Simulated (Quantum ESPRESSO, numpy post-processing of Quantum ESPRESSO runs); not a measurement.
# Pisarenko plot of p-type wurtzite ZnO at 300 K: hole density-of-states mass and Seebeck coefficient at heavy doping

## Problem

A Seebeck coefficient at known doping is a common route to the density-of-states mass of a semiconductor, and the mass is then used to predict the Seebeck coefficient at other dopings. Here the route is tried on p-type ZnO in the wurtzite structure, where a fuller calculation can check both steps.

The Boltzmann equation with a constant relaxation time, solved on LDA bands, gives |S| = 550.0, 446.8, 353.5 and 254.6 µV/K at hole densities n of 3×10¹⁸, 1×10¹⁹, 3×10¹⁹ and 1×10²⁰ cm⁻³. S is the mean of the diagonal of the tensor, and its sign, positive for holes, is dropped. The crystal structure used goes back to an entry of the Crystallography Open Database. Two heavier dopings, n₁ and n₂, are withheld from the fit.

| quantity | symbol | value | unit | origin |
| --- | --- | --- | --- | --- |
| temperature | T | 300 | K | setting of the series |
| first withheld doping | n_1^* | 3.0×10²⁰ | cm⁻³ | setting of the series |
| second withheld doping | n_2^* | 1.0×10²¹ | cm⁻³ | setting of the series |
| ∣S∣ at the lightest fitted doping, 3×10¹⁸ cm⁻³ | ∣S_0∣ | 550.0 | µV/K | computed [1] |

[1] Computed: Quantum ESPRESSO runs, post-processed, DFT LDA, scalar-relativistic, plane waves, PseudoDojo norm-conserving pseudopotentials.

Constants: k_B = 8.6173×10⁻⁵ eV/K; m_0 = 9.1094×10⁻³¹ kg; h = 6.6261×10⁻³⁴ J s; k_B = 1.3806×10⁻²³ J/K.

1. Derive |S| as a function of ln n for a parabolic band far from degeneracy, and the first correction for degeneracy.
2. Fit a straight line to the four points and compare its slope with the theoretical one.
3. Find the density-of-states mass.
4. Predict |S| at the two withheld dopings from the line and from the corrected formula, and decide how far each can be trusted.

## From the transport integral to a straight line

With a constant relaxation time, |S| is the mean of (E − μ)/(eT) over the carriers that conduct. Here E and the Fermi level μ are measured into the band, and the weight is σ(E)(−∂f/∂E). For a parabolic band σ(E) ∝ E^(3/2). Integration by parts, with η = μ/k_BT, gives

|S| = (k_B/e) [(5/3) F₃/₂(η) / F₁/₂(η) − η],

F_j(η) = ∫₀^∞ t^j dt / (exp(t − η) + 1).

The hole density is

n = N (2/√π) F₁/₂(η), N = 2(2π m_d k_BT/h²)^(3/2).

Far from degeneracy the Fermi function becomes an exponential. Then F₃/₂/F₁/₂ = 3/2 and η = ln(n/N), so that

|S| = (k_B/e) [5/2 − ln(n/N)].

The slope against ln n is −k_B/e for any parabolic band; the mass enters only through the height of the line.

For the correction, let x = n/N and keep one more term of each integral. Then η = ln x + x/√8, and the first term in the bracket becomes (5/2)(1 + x/2^(5/2)). Together,

|S| = (k_B/e) [5/2 − ln x + c x], c = 5/2^(7/2) − 1/√8 = 0.0884.

## The fitted slope

With X = ln(n/10¹⁸ cm⁻³), the least-squares sums are as follows.

Fitted rows, X = ln(n/10¹⁸ cm⁻³); u = X less its mean, w = |S| less its mean; the sums of the last two columns are S_xx and S_xy (computed: Quantum ESPRESSO runs, post-processed, DFT LDA, scalar-relativistic, plane waves, PseudoDojo norm-conserving pseudopotentials):

| n (cm⁻³) | X | ∣S∣ (µV/K) | u | w | u² | u·w |
| --- | --- | --- | --- | --- | --- | --- |
| 3×10¹⁸ | 1.099 | 550.0 | −1.7530 | 148.77 | 3.0730 | −260.79 |
| 1×10¹⁹ | 2.303 | 446.8 | −0.5490 | 45.57 | 0.3014 | −25.02 |
| 3×10¹⁹ | 3.401 | 353.5 | 0.5490 | −47.73 | 0.3014 | −26.20 |
| 1×10²⁰ | 4.605 | 254.6 | 1.7530 | −146.63 | 3.0730 | −257.04 |
| sum | 11.408 | 1604.9 |  |  | 6.7488 | −569.05 |
| mean | 2.8520 | 401.23 |  |  |  |  |

The slope is

b = S_xy/S_xx = −569.05/6.7488 = −84.32 µV/K,

and the intercept, which is the line's value at 10¹⁸ cm⁻³, is

a = 401.23 − (−84.32) × 2.8520 = 641.71 µV/K.

Residuals of the line, |S| less (intercept + slope × X) (arithmetic):

| X | ∣S∣ | line | residual |
| --- | --- | --- | --- |
| 1.099 | 550.0 | 549.04 | 0.96 |
| 2.303 | 446.8 | 447.52 | −0.72 |
| 3.401 | 353.5 | 354.94 | −1.44 |
| 4.605 | 254.6 | 253.42 | 1.18 |

The root of the sum of squared residuals over 4 − 2 = 2 degrees of freedom is s = 1.6 µV/K. The residuals are positive at both ends and negative between, so they show a curve rather than random scatter.

The theoretical slope has the size

k_B/e = 8.6173×10⁻⁵ V/K = 86.17 µV/K.

Two lighter dopings, not used in the fit, show where the difference arises.

Further members of the series, neither fitted nor withheld (lighter or heavier dopings) (computed: Quantum ESPRESSO runs, post-processed, DFT LDA, scalar-relativistic, plane waves, PseudoDojo norm-conserving pseudopotentials):

| n (cm⁻³) | ∣S∣ (µV/K) |
| --- | --- |
| 1×10¹⁷ | 842.9 |
| 1×10¹⁸ | 644.5 |

From 10¹⁷ to 10¹⁸ cm⁻³ |S| falls by 198.4 µV/K, which is (k_B/e) ln 10. Over the next two decades it falls by 197.7 and then 192.2 µV/K. The limiting law therefore holds at light doping, and the fitted slope is shallower because the heavier points have begun to leave it.

## The density-of-states mass

If the slope were exactly −k_B/e, the intercept would give N directly. Since the fitted line is slightly tilted by its heavy end, the lightest fitted point is the better source:

N = n exp(e|S|/k_B − 5/2) = 3×10¹⁸ × exp(550.0/86.17 − 2.5) = 1.46×10²⁰ cm⁻³.

In SI units N = 1.46×10²⁶ m⁻³, and

m_d = (N/2)^(2/3) h²/(2π k_BT)

= (1.46×10²⁶/2)^(2/3) × (6.6261×10⁻³⁴)² / (2π × 1.3806×10⁻²³ × 300) kg

= 3.23 m₀,

after division by m₀ = 9.1094×10⁻³¹ kg. This mass counts all the bands near the valence top together; it is not the curvature of one of them.

Mass that the same recipe gives from each fitted row (a rise at the heaviest rows holds the degeneracy that the recipe omits) (arithmetic):

| n (cm⁻³) | m_d (m₀) |
| --- | --- |
| 3×10¹⁸ | 3.23 |
| 1×10¹⁹ | 3.24 |
| 3×10¹⁹ | 3.28 |
| 1×10²⁰ | 3.40 |

The recipe omits c x, which raises the apparent mass by a fraction of about (2/3)c x. At 10²⁰ cm⁻³ that is some 4 %, most of the rise in the table. The same term reduces the local slope by the fraction c x, from about 0.2 % at the lightest fitted point to 6 % at the heaviest, which accounts for most of the slope's departure.

## The withheld dopings

At n₁ = 3.0×10²⁰ cm⁻³ the fitted line gives

|S₁| = 641.71 − 84.32 × ln 300 = 160.8 µV/K.

With n₁/N = 2.055, the corrected formula gives

|S₁| = 86.17 × (2.5 − 0.7202 + 0.0884 × 2.055) = 169.0 µV/K.

At n₂ = 1.0×10²¹ cm⁻³ the line gives

|S₂| = 641.71 − 84.32 × ln 1000 = 59.2 µV/K.

With x₂ = n₂/N = 6.85, the corrected formula gives

|S₂| = 86.17 × (2.5 − 1.924 + 0.0884 × 6.85) = 102 µV/K.

An expansion for small x has no claim to accuracy at 6.85, so the full integrals are needed as a control. The root of (2/√π)F₁/₂(η) = 6.85, found with the integral done by quadrature, is η₂ = 4.15. By hand, the substitution t = u² makes the integrand smooth enough for Simpson's rule, and the range may be cut at t ≈ 30.

Fermi integrals at that η (arithmetic):

| j | F_j(η) |
| --- | --- |
| 1/2 | 6.064 |
| 3/2 | 18.96 |

|S₂| = 86.17 × [(5/3) × 18.96/6.064 − 4.15] = 91.4 µV/K.

| quantity | model | reference value | unit | model less reference |
| --- | --- | --- | --- | --- |
| ∣S∣ at 3×10²⁰ cm⁻³, fitted line | 160.8 | 172.7 (a) | µV/K | −12 (−6.9 %) |
| the same, with the degeneracy term | 169.0 | 172.7 (a) | µV/K | −3.7 (−2.1 %) |
| ∣S∣ at 1×10²¹ cm⁻³, fitted line | 59.2 | 104 (a) | µV/K | −44.8 (−43 %) |
| the same, with the degeneracy term | 102 | 104 (a) | µV/K | −2.0 (−1.9 %) |
| the same, parabolic band with the full integrals | 91.4 | 104 (a) | µV/K | −12.6 (−12.1 %) |
| size of the slope: k_B/e against the fitted one | 86.17 | 84.32 (b) | µV/K | +1.9 (+2.2 %) |
| density-of-states mass, against the value from the integrated density of states at 300 K | 3.23 | 3.12 (c) | m₀ | +0.11 (+3.5 %) |

(a) Full calculation of the withheld doping, by Quantum ESPRESSO runs, post-processed, DFT LDA, scalar-relativistic, plane waves, PseudoDojo norm-conserving pseudopotentials.

(b) The fit above.

(c) Full calculation, as in [1].

## What the comparison shows

The references come from the same LDA bands and the same constant relaxation time. They test the reduction to one parabolic band, not the agreement with a measured sample.

At n₂ the line is 44.8 µV/K too low. Full Fermi statistics recover 32.2 µV/K of this. The remaining 12.6 µV/K must come from the shape of the real bands. Its sign suggests that they have more states deeper down than one parabola allows. A likely reason, conjectured here, is the crystal-field-split band of wurtzite ZnO: it lies close below the valence top, and the Fermi level is by then roughly 0.1 eV into the band.

The corrected formula's near hit at n₂ is therefore a cancellation. Cutting the series short adds about 10 µV/K to the true parabolic value, almost what the band shape adds in the fuller calculation. The formula even turns upward beyond x = 1/c ≈ 11, which is unphysical for a parabolic band. The line fails the other way and reaches zero near 2×10²¹ cm⁻³.

For this material the line serves up to about 10²⁰ cm⁻³ and the corrected formula to about 3×10²⁰ cm⁻³. Beyond that the full integrals are the sound parabolic result, but |S| of the real bands lies above it.

The mass from |S| exceeds the one from state counting by 3.5 %. Degeneracy at the lightest fitted point is far too weak to explain this. Read through the limiting law, it means that the mean transport energy lies above 2.5 k_BT by (3/2) ln(3.23/3.12) ≈ 0.05 in units of k_BT, again a small departure from a parabola. Both masses omit spin–orbit coupling and are somewhat too high for that reason; the effect is weaker with a light anion such as oxygen than with a heavy one.

Rigid bands and fully ionised acceptors are a stronger assumption. ZnO has about 4.2×10²² formula units per cm³, so at n₂ there is roughly one hole for every 40 of them, and holes in real ZnO tend to localise, one of the reasons why p-type doping is difficult.

## The next calculation

The next step is to replace the constant relaxation time by energy-dependent scattering rates from phonons and ionised acceptors. Far from degeneracy a single mechanism changes the constant 5/2 but not the slope: acoustic phonons alone would give 2 and lower |S|, while ionised impurities alone would give 4 and raise it. Where both act, their shares vary with doping, and the slope can change too. In a polar crystal such as ZnO, optical phonons scatter the holes as well, so the direction of the net change has to come from the calculation. If |S| rises, a mass read from it with the constant still set at 5/2 comes out too high; if |S| falls, too low.

Wall times in the study that this comes from, which may hold more runs than are used here (Quantum ESPRESSO's pw.x, LDA, ZnO, 4 atoms, cutoff 84 Ry), all on 8 MPI ranks of Arm Neoverse N1, shared host:

| run | k-mesh | dense mesh | wall time |
| --- | --- | --- | --- |
| SCF | 9×9×6 | – | 26 s |
| states at fixed density | 18×18×10 | 18×18×10 | 53 s |

Each time is that of one step. Some steps read the files of earlier runs, which need not all be listed here.

[This study's Quantum ESPRESSO runs used version 7.5.]
